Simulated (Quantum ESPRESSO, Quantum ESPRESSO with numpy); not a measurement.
# AlAs: band edges against volume, part 3 of 3

How do the gap and the masses of AlAs follow its volume? The cell was relaxed beforehand at this level; its volume lies 3.6 % over that of the starting entry.

Quantum ESPRESSO 7.5; DFT PBE, scalar-relativistic, plane waves, PseudoDojo norm-conserving pseudopotentials, table sr-pbe-0.4.1-standard.

So far, gap (eV): step 4 (band edges, V/V0 = 1) 1.50; step 8 (cell volume +2.0 %) 1.53; step 10 (cell volume -4.0 %) 1.43; step 12 (cell volume +4.0 %) 1.47; step 14 (cell volume -6.0 %) 1.39.

## 16. Band edges, V/V0 = 1.06

Contents of bands.in:

```
&control
  verbosity = 'high'
   calculation = 'bands'
   prefix = 'x'
   outdir = './tmp'
   pseudo_dir = './pseudo'
/
&system
  nbnd = 17
   ibrav = 0
   nat = 2
   ntyp = 2
   ecutwfc = 84.0
   occupations = 'smearing'
   smearing = 'gaussian'
   degauss = 0.001
/
&electrons
  diago_full_acc = .true.
  diago_thr_init = 1.0d-9
   conv_thr = 1.0d-10
   mixing_beta = 0.7
   electron_maxstep = 100
/
ATOMIC_SPECIES
 Al     26.9815  Al.upf
 As     74.9216  As.upf
CELL_PARAMETERS angstrom
     0.000000000    2.919899832    2.919899832
     2.919899832    0.000000000    2.919899832
     2.919899832    2.919899832    0.000000000
ATOMIC_POSITIONS crystal
 Al     0.000000000   0.000000000   0.000000000
 As     0.750000000   0.750000000   0.750000000
K_POINTS crystal
 212
   0.000000000  0.500000000  0.500000000 1
   0.000000000  0.518588660  0.518588660 1
   0.018588660  0.500000000  0.518588660 1
   0.018588660  0.518588660  0.500000000 1
   0.013144167  0.513144167  0.526288335 1
  -0.013144167  0.513144167  0.500000000 1
   0.013144167  0.526288335  0.513144167 1
  -0.013144167  0.500000000  0.513144167 1
      [... 204 more points cut here ...]
```

Launch:

```
> OMP_NUM_THREADS=1 mpirun -n 4 pw.x -nk 4 -in bands.in > bands.out
```

The log of the run:

```text
[banner, memory and clock lines left out]
Program PWSCF v.7.5

     Atomic positions and unit cell read from directory:
     ./tmp/x.save/

     Message from routine setup:
     using ibrav=0 with symmetry is DISCOURAGED, use correct ibrav instead

     G-vector sticks info

     bravais-lattice index     =            0
     lattice parameter (alat)  =       7.8034  a.u.
     unit-cell volume          =     335.9932 (a.u.)^3
     number of atoms/cell      =            2
     number of atomic types    =            2
     number of electrons       =        18.00
[...]
k = 0.7334 0.0000-0.0000 (  4356 PWs)   bands (ev):

   -28.9339 -28.9322 -28.9322 -28.9263 -28.9254  -4.1924   0.4129   3.5503
[...]
17.9303

          k = 0.7071 0.0263-0.0000 (  4360 PWs)   bands (ev):

[...]
18.0018

          k = 0.7071 0.0000 0.0263 (  4360 PWs)   bands (ev):

[...]
18.0018

     [... levels at further points cut ...]
          k = 0.0114-0.0114-0.0114 (  4339 PWs)   bands (ev):

   -28.9334 -28.9334 -28.9334 -28.9259 -28.9259  -5.8553   5.4699   5.5138
     5.5138   6.8880   9.6526   9.6562   9.6562  13.9355  14.3556  14.3556
    16.6405

     XML data file, pseudopotentials, collected wavefunctions
```

Elapsed: 41 s, on 4 MPI ranks of Arm Neoverse V2, shared host; peak memory 0.18 GiB.

Principal masses from central differences at 0.008 and 0.03 1/Å; none where several bands meet, where no mass tensor could be fitted or where the gap at the point is too small for a parabola; 0.04 and 0.08 1/Å away from Γ, extrapolated to zero step, since the plane-wave count jumps with k. Band extrema:

```csv
band,point,k1,k2,k3,valleys in the zone,degeneracy,E - E_VBM (eV),direct gap there (eV),m1 (m_e),m2 (m_e),m3 (m_e),DOS mass of one valley (m_e),conductivity mass (m_e),non-parabolicity (1/eV)
conduction,X,0,0.5,0.5,3,1,1.584,3.554,0.251,0.251,0.987,0.396,0.334,-
conduction,Γ,0,0,0,1,1,1.332,1.332,0.083,0.083,0.083,0.083,0.083,0.84
conduction,L,0,0.5,0,4,1,1.804,2.563,0.138,0.138,1.66,0.316,0.198,-
valence,Γ,0,0,0,1,3,0,1.332,-,-,-,-,-,-
```

The gap is 1.332 eV, -163 meV against the first member of the series.

## 17. Cell, V/V0 = 0.91

The cell differs from the one that the last finished run ended in (a 4.129 → 3.925 Å, b 4.129 → 3.925 Å, c 4.129 → 3.925 Å).

Contents of scf.in:

```
&control
   calculation = 'scf'
   prefix = 'x'
   outdir = './tmp'
   pseudo_dir = './pseudo'
   tprnfor = .true.
   tstress = .true.
/
&system
   ibrav = 0
   nat = 2
   ntyp = 2
   ecutwfc = 84.0
   occupations = 'smearing'
   smearing = 'gaussian'
   degauss = 0.001
/
&electrons
   conv_thr = 1.0d-10
   mixing_beta = 0.7
   electron_maxstep = 100
/
ATOMIC_SPECIES
 Al     26.9815  Al.upf
 As     74.9216  As.upf
CELL_PARAMETERS angstrom
     0.000000000    2.775107400    2.775107400
     2.775107400    0.000000000    2.775107400
     2.775107400    2.775107400    0.000000000
ATOMIC_POSITIONS crystal
 Al     0.000000000   0.000000000   0.000000000
 As     0.750000000   0.750000000   0.750000000
K_POINTS automatic
 6 6 6 0 0 0
```

Launch:

```
> OMP_NUM_THREADS=1 mpirun -n 4 pw.x -nk 4 -in scf.in > scf.out
```

The log of the run:

```text
[banner, memory and clock lines left out]
Program PWSCF v.7.5

     Message from routine setup:
     using ibrav=0 with symmetry is DISCOURAGED, use correct ibrav instead

     G-vector sticks info

     bravais-lattice index     =            0
     lattice parameter (alat)  =       7.4164  a.u.
     unit-cell volume          =     288.4470 (a.u.)^3
     number of atoms/cell      =            2
     number of atomic types    =            2
[...]
Total force =     0.000000     Total SCF correction =     0.000000

     Computing stress (Cartesian axis) and pressure

          total   stress  (Ry/bohr**3)                   (kbar)     P=       78.11
   0.00053100   0.00000000   0.00000000           78.11        0.00        0.00
   0.00000000   0.00053100   0.00000000            0.00       78.11        0.00
   0.00000000   0.00000000   0.00053100            0.00        0.00       78.11

     XML data file, charge density, pseudopotentials, collected wavefunctions
[key lines of the parts left out:]
!    total energy              =    -216.83283153 Ry
the Fermi energy is     8.1420 ev
convergence has been achieved in   8 iterations
```

Wall time 4 s (4 MPI ranks); peak memory 0.18 GiB; 16 s of CPU time.

The pressure is 7.81 GPa.

The run ends at a pressure of 7.81 GPa.

## 18. Band edges, V/V0 = 0.91

Contents of bands.in:

```
&control
  verbosity = 'high'
   calculation = 'bands'
   prefix = 'x'
   outdir = './tmp'
   pseudo_dir = './pseudo'
/
&system
  nbnd = 17
   ibrav = 0
   nat = 2
   ntyp = 2
   ecutwfc = 84.0
   occupations = 'smearing'
   smearing = 'gaussian'
   degauss = 0.001
/
&electrons
  diago_full_acc = .true.
  diago_thr_init = 1.0d-9
   conv_thr = 1.0d-10
   mixing_beta = 0.7
   electron_maxstep = 100
/
ATOMIC_SPECIES
 Al     26.9815  Al.upf
 As     74.9216  As.upf
CELL_PARAMETERS angstrom
     0.000000000    2.775107400    2.775107400
     2.775107400    0.000000000    2.775107400
     2.775107400    2.775107400    0.000000000
ATOMIC_POSITIONS crystal
 Al     0.000000000   0.000000000   0.000000000
 As     0.750000000   0.750000000   0.750000000
K_POINTS crystal
 212
   0.000000000  0.500000000  0.500000000 1
   0.000000000  0.517666882  0.517666882 1
   0.017666882  0.500000000  0.517666882 1
   0.017666882  0.517666882  0.500000000 1
   0.012492372  0.512492372  0.524984745 1
  -0.012492372  0.512492372  0.500000000 1
   0.012492372  0.524984745  0.512492372 1
  -0.012492372  0.500000000  0.512492372 1
      [... 204 more points cut here ...]
```

Launch:

```
> OMP_NUM_THREADS=1 mpirun -n 4 pw.x -nk 4 -in bands.in > bands.out
```

The log of the run:

```text
[banner, memory and clock lines left out]
Program PWSCF v.7.5

     Atomic positions and unit cell read from directory:
     ./tmp/x.save/

     Message from routine setup:
     using ibrav=0 with symmetry is DISCOURAGED, use correct ibrav instead

     G-vector sticks info

     bravais-lattice index     =            0
     lattice parameter (alat)  =       7.4164  a.u.
     unit-cell volume          =     288.4470 (a.u.)^3
     number of atoms/cell      =            2
     number of atomic types    =            2
     number of electrons       =        18.00
[...]
k = 0.7321-0.0000 0.0000 (  3780 PWs)   bands (ev):

   -27.2901 -27.2866 -27.2866 -27.2755 -27.2736  -2.8821   1.5587   4.8763
[...]
20.4214

          k = 0.7071 0.0250 0.0000 (  3776 PWs)   bands (ev):

[...]
20.7721

          k = 0.7071 0.0000 0.0250 (  3776 PWs)   bands (ev):

[...]
20.7721

     [... levels at further points cut ...]
          k = 0.0108-0.0108-0.0108 (  3719 PWs)   bands (ev):

   -27.2890 -27.2890 -27.2890 -27.2748 -27.2748  -5.0318   7.1467   7.1772
     7.1772   9.7254  11.5776  11.5805  11.5805  16.3279  16.3279  16.4173
    18.8337

     XML data file, pseudopotentials, collected wavefunctions
```

The job ended after 38 s (4 MPI ranks; peak memory 0.18 GiB).

Principal masses from central differences at 0.008 and 0.03 1/Å; none where several bands meet, where no mass tensor could be fitted or where the gap at the point is too small for a parabola; 0.04 and 0.08 1/Å away from Γ, extrapolated to zero step, since the plane-wave count jumps with k. Band extrema:

```
      band  point  k1   k2   k3  valleys in the zone  degeneracy  E - E_VBM (eV)  direct gap there (eV)  m1 (m_e)  m2 (m_e)  m3 (m_e)  DOS mass of one valley (m_e)  conductivity mass (m_e)  non-parabolicity (1/eV)
conduction      X   0  0.5  0.5                    3           1           1.327                  3.636      0.23      0.23      0.79                         0.347                    0.301                        -
conduction      Γ   0    0    0                    1           1           2.519                  2.519      0.13      0.13      0.13                          0.13                     0.13                        -
conduction      L   0  0.5    0                    4           1           2.366                  3.233     0.147     0.147      1.68                         0.332                    0.212                        -
   valence      Γ   0    0    0                    1           3               0                  2.519         -         -         -                             -                        -                        -
```

The gap is 1.327 eV, -168 meV against the first member of the series.

## 19. Cell, V/V0 = 0.88

The cell differs from the one that the last finished run ended in (a 3.925 → 3.881 Å, b 3.925 → 3.881 Å, c 3.925 → 3.881 Å).

Changes to scf.in since step 17:

```diff
@@ -26,5 +26,5 @@
 CELL_PARAMETERS angstrom
-     0.000000000    2.775107400    2.775107400
-     2.775107400    0.000000000    2.775107400
-     2.775107400    2.775107400    0.000000000
+     0.000000000    2.744270321    2.744270321
+     2.744270321    0.000000000    2.744270321
+     2.744270321    2.744270321    0.000000000
 ATOMIC_POSITIONS crystal
```

Launch:

```
> OMP_NUM_THREADS=1 mpirun -n 4 pw.x -nk 4 -in scf.in > scf.out
```

The log of the run:

```text
[banner, memory and clock lines left out]
Program PWSCF v.7.5

     Message from routine setup:
     using ibrav=0 with symmetry is DISCOURAGED, use correct ibrav instead

     G-vector sticks info

     bravais-lattice index     =            0
     lattice parameter (alat)  =       7.3340  a.u.
     unit-cell volume          =     278.9377 (a.u.)^3
     number of atoms/cell      =            2
     number of atomic types    =            2
[...]
Total force =     0.000000     Total SCF correction =     0.000000

     Computing stress (Cartesian axis) and pressure

          total   stress  (Ry/bohr**3)                   (kbar)     P=      113.48
   0.00077143   0.00000000   0.00000000          113.48        0.00        0.00
   0.00000000   0.00077143   0.00000000            0.00      113.48        0.00
   0.00000000   0.00000000   0.00077143            0.00        0.00      113.48

     XML data file, charge density, pseudopotentials, collected wavefunctions
[key lines of the parts left out:]
!    total energy              =    -216.82666679 Ry
the Fermi energy is     8.7415 ev
convergence has been achieved in   8 iterations
```

The job ended after 4 s (4 MPI ranks; peak memory 0.19 GiB; 16 s of CPU time).

The pressure is 11.35 GPa.

The run ends at a pressure of 11.35 GPa.

## 20. Band edges, V/V0 = 0.88

Contents of bands.in:

```
&control
  verbosity = 'high'
   calculation = 'bands'
   prefix = 'x'
   outdir = './tmp'
   pseudo_dir = './pseudo'
/
&system
  nbnd = 17
   ibrav = 0
   nat = 2
   ntyp = 2
   ecutwfc = 84.0
   occupations = 'smearing'
   smearing = 'gaussian'
   degauss = 0.001
/
&electrons
  diago_full_acc = .true.
  diago_thr_init = 1.0d-9
   conv_thr = 1.0d-10
   mixing_beta = 0.7
   electron_maxstep = 100
/
ATOMIC_SPECIES
 Al     26.9815  Al.upf
 As     74.9216  As.upf
CELL_PARAMETERS angstrom
     0.000000000    2.744270321    2.744270321
     2.744270321    0.000000000    2.744270321
     2.744270321    2.744270321    0.000000000
ATOMIC_POSITIONS crystal
 Al     0.000000000   0.000000000   0.000000000
 As     0.750000000   0.750000000   0.750000000
K_POINTS crystal
 212
   0.000000000  0.500000000  0.500000000 1
   0.000000000  0.517470567  0.517470567 1
   0.017470567  0.500000000  0.517470567 1
   0.017470567  0.517470567  0.500000000 1
   0.012353557  0.512353557  0.524707113 1
  -0.012353557  0.512353557  0.500000000 1
   0.012353557  0.524707113  0.512353557 1
  -0.012353557  0.500000000  0.512353557 1
      [... 204 more points cut here ...]
```

Launch:

```
> OMP_NUM_THREADS=1 mpirun -n 4 pw.x -nk 4 -in bands.in > bands.out
```

The log of the run:

```text
[banner, memory and clock lines left out]
Program PWSCF v.7.5

     Atomic positions and unit cell read from directory:
     ./tmp/x.save/

     Message from routine setup:
     using ibrav=0 with symmetry is DISCOURAGED, use correct ibrav instead

     G-vector sticks info

     bravais-lattice index     =            0
     lattice parameter (alat)  =       7.3340  a.u.
     unit-cell volume          =     278.9377 (a.u.)^3
     number of atoms/cell      =            2
     number of atomic types    =            2
     number of electrons       =        18.00
[...]
k = 0.7318-0.0000 0.0000 (  3592 PWs)   bands (ev):

   -26.9054 -26.9013 -26.9013 -26.8889 -26.8866  -2.5712   1.8321   5.1963
[...]
20.9717

          k = 0.7071 0.0247-0.0000 (  3590 PWs)   bands (ev):

[...]
21.3671

          k = 0.7071-0.0000 0.0247 (  3590 PWs)   bands (ev):

[...]
21.3671

     [... levels at further points cut ...]
          k = 0.0107-0.0107-0.0107 (  3695 PWs)   bands (ev):

   -26.9042 -26.9042 -26.9042 -26.8879 -26.8879  -4.8382   7.5476   7.5768
     7.5768  10.3986  12.0355  12.0382  12.0382  16.7957  16.7957  17.0121
    19.3523

     XML data file, pseudopotentials, collected wavefunctions
```

It took 38 s on 4 MPI ranks; peak memory 0.19 GiB; 2.5 min of CPU time.

Principal masses from central differences at 0.008 and 0.03 1/Å; none where several bands meet, where no mass tensor could be fitted or where the gap at the point is too small for a parabola; 0.04 and 0.08 1/Å away from Γ, extrapolated to zero step, since the plane-wave count jumps with k. Band extrema:

```
      band  point  k1   k2   k3  valleys in the zone  degeneracy  E - E_VBM (eV)  direct gap there (eV)  m1 (m_e)  m2 (m_e)  m3 (m_e)  DOS mass of one valley (m_e)  conductivity mass (m_e)  non-parabolicity (1/eV)
conduction      X   0  0.5  0.5                    3           1            1.26                  3.648     0.225     0.225     0.762                         0.338                    0.294                        -
conduction      Γ   0    0    0                    1           1           2.795                  2.795     0.139     0.139     0.139                         0.139                    0.139                        -
conduction      L   0  0.5    0                    4           1           2.496                  3.387      0.15      0.15       1.7                         0.336                    0.215                        -
   valence      Γ   0    0    0                    1           3               0                  2.795         -         -         -                             -                        -                        -
```

The gap is 1.260 eV, -235 meV against the first member of the series.

## 21. The series

This step: DFT PBE, scalar-relativistic, plane waves, PseudoDojo norm-conserving pseudopotentials, table sr-pbe-0.4.1-standard (Quantum ESPRESSO with numpy post-processing).

Volume imposed; symmetry fixes shape and sites; hole masses are thermal values and scatter by a few per cent. Series, by row:

```
V/V0  strain of the first free axis  strain of the second free axis  pressure (GPa)  volume (Å³/atom)  gap (eV)  VBM  CBM  electron conductivity mass (m_e)  hole conductivity mass (m_e)
0.88                              -                               -           11.35             20.67      1.26    Γ    X                             0.294                         0.455
0.91                              -                               -            7.81             21.37     1.327    Γ    X                             0.301                         0.469
0.94                              -                               -             4.8             22.08     1.388    Γ    X                             0.307                         0.516
0.96                              -                               -            3.04             22.55     1.426    Γ    X                             0.312                         0.523
0.98                              -                               -            1.45             23.02     1.462    Γ    X                             0.316                         0.533
   1                              -                               -            0.03             23.48     1.495    Γ    X                             0.321                          0.54
1.02                              -                               -           -1.25             23.95     1.526    Γ    X                             0.325                         0.548
1.04                              -                               -           -2.41             24.43     1.473    Γ    Γ                            0.0896                         0.555
1.06                              -                               -           -3.44             24.89     1.332    Γ    Γ                             0.083                         0.565
```

## 22. Results

```
V/V0 = 0.88 : gap 1.260 eV, electron conductivity mass 0.294 mₑ, pressure 11.3 GPa
V/V0 = 0.91 : gap 1.327 eV, electron conductivity mass 0.301 mₑ, pressure 7.8 GPa
V/V0 = 0.94 : gap 1.388 eV, electron conductivity mass 0.307 mₑ, pressure 4.8 GPa
V/V0 = 0.96 : gap 1.426 eV, electron conductivity mass 0.312 mₑ, pressure 3.0 GPa
V/V0 = 0.98 : gap 1.462 eV, electron conductivity mass 0.316 mₑ, pressure 1.4 GPa
V/V0 = 1    : gap 1.495 eV, electron conductivity mass 0.321 mₑ, pressure 0.0 GPa
V/V0 = 1.02 : gap 1.526 eV, electron conductivity mass 0.325 mₑ, pressure -1.2 GPa
V/V0 = 1.04 : gap 1.473 eV, electron conductivity mass 0.0896 mₑ, pressure -2.4 GPa
V/V0 = 1.06 : gap 1.332 eV, electron conductivity mass 0.083 mₑ, pressure -3.4 GPa
```

In words: A parabola through the 5 volumes nearest rest with the conduction minimum at X gives dE_g/dlnV = 1.62 eV at V/V0 = 1, and the pressures give a bulk modulus of 67 GPa there, so the gap moves by -24 meV/GPa. The structure type is kept, and no dislocations or phase changes relieve the strain. Masses in the series are curvatures where the edge is a single band and thermal averages where it is degenerate or crowded, so they are not all alike in kind. Semilocal functionals usually give gaps that are too small, and light masses that are too light along with them. Spin–orbit coupling is left out, which can shift and split bands of the heavier elements.

[Launcher and loader lines and one remark on files are left out of these logs.]

[Logs are printed without paths, hosts, clocks, repeated set-up lines and the standing remarks that a program may print on its own settings, such as how far it seeks lower states.]

[Hosts, paths, dates, database ids (printed as entryN), source tags and the programs' standing remarks are cut or masked in the printed files.]
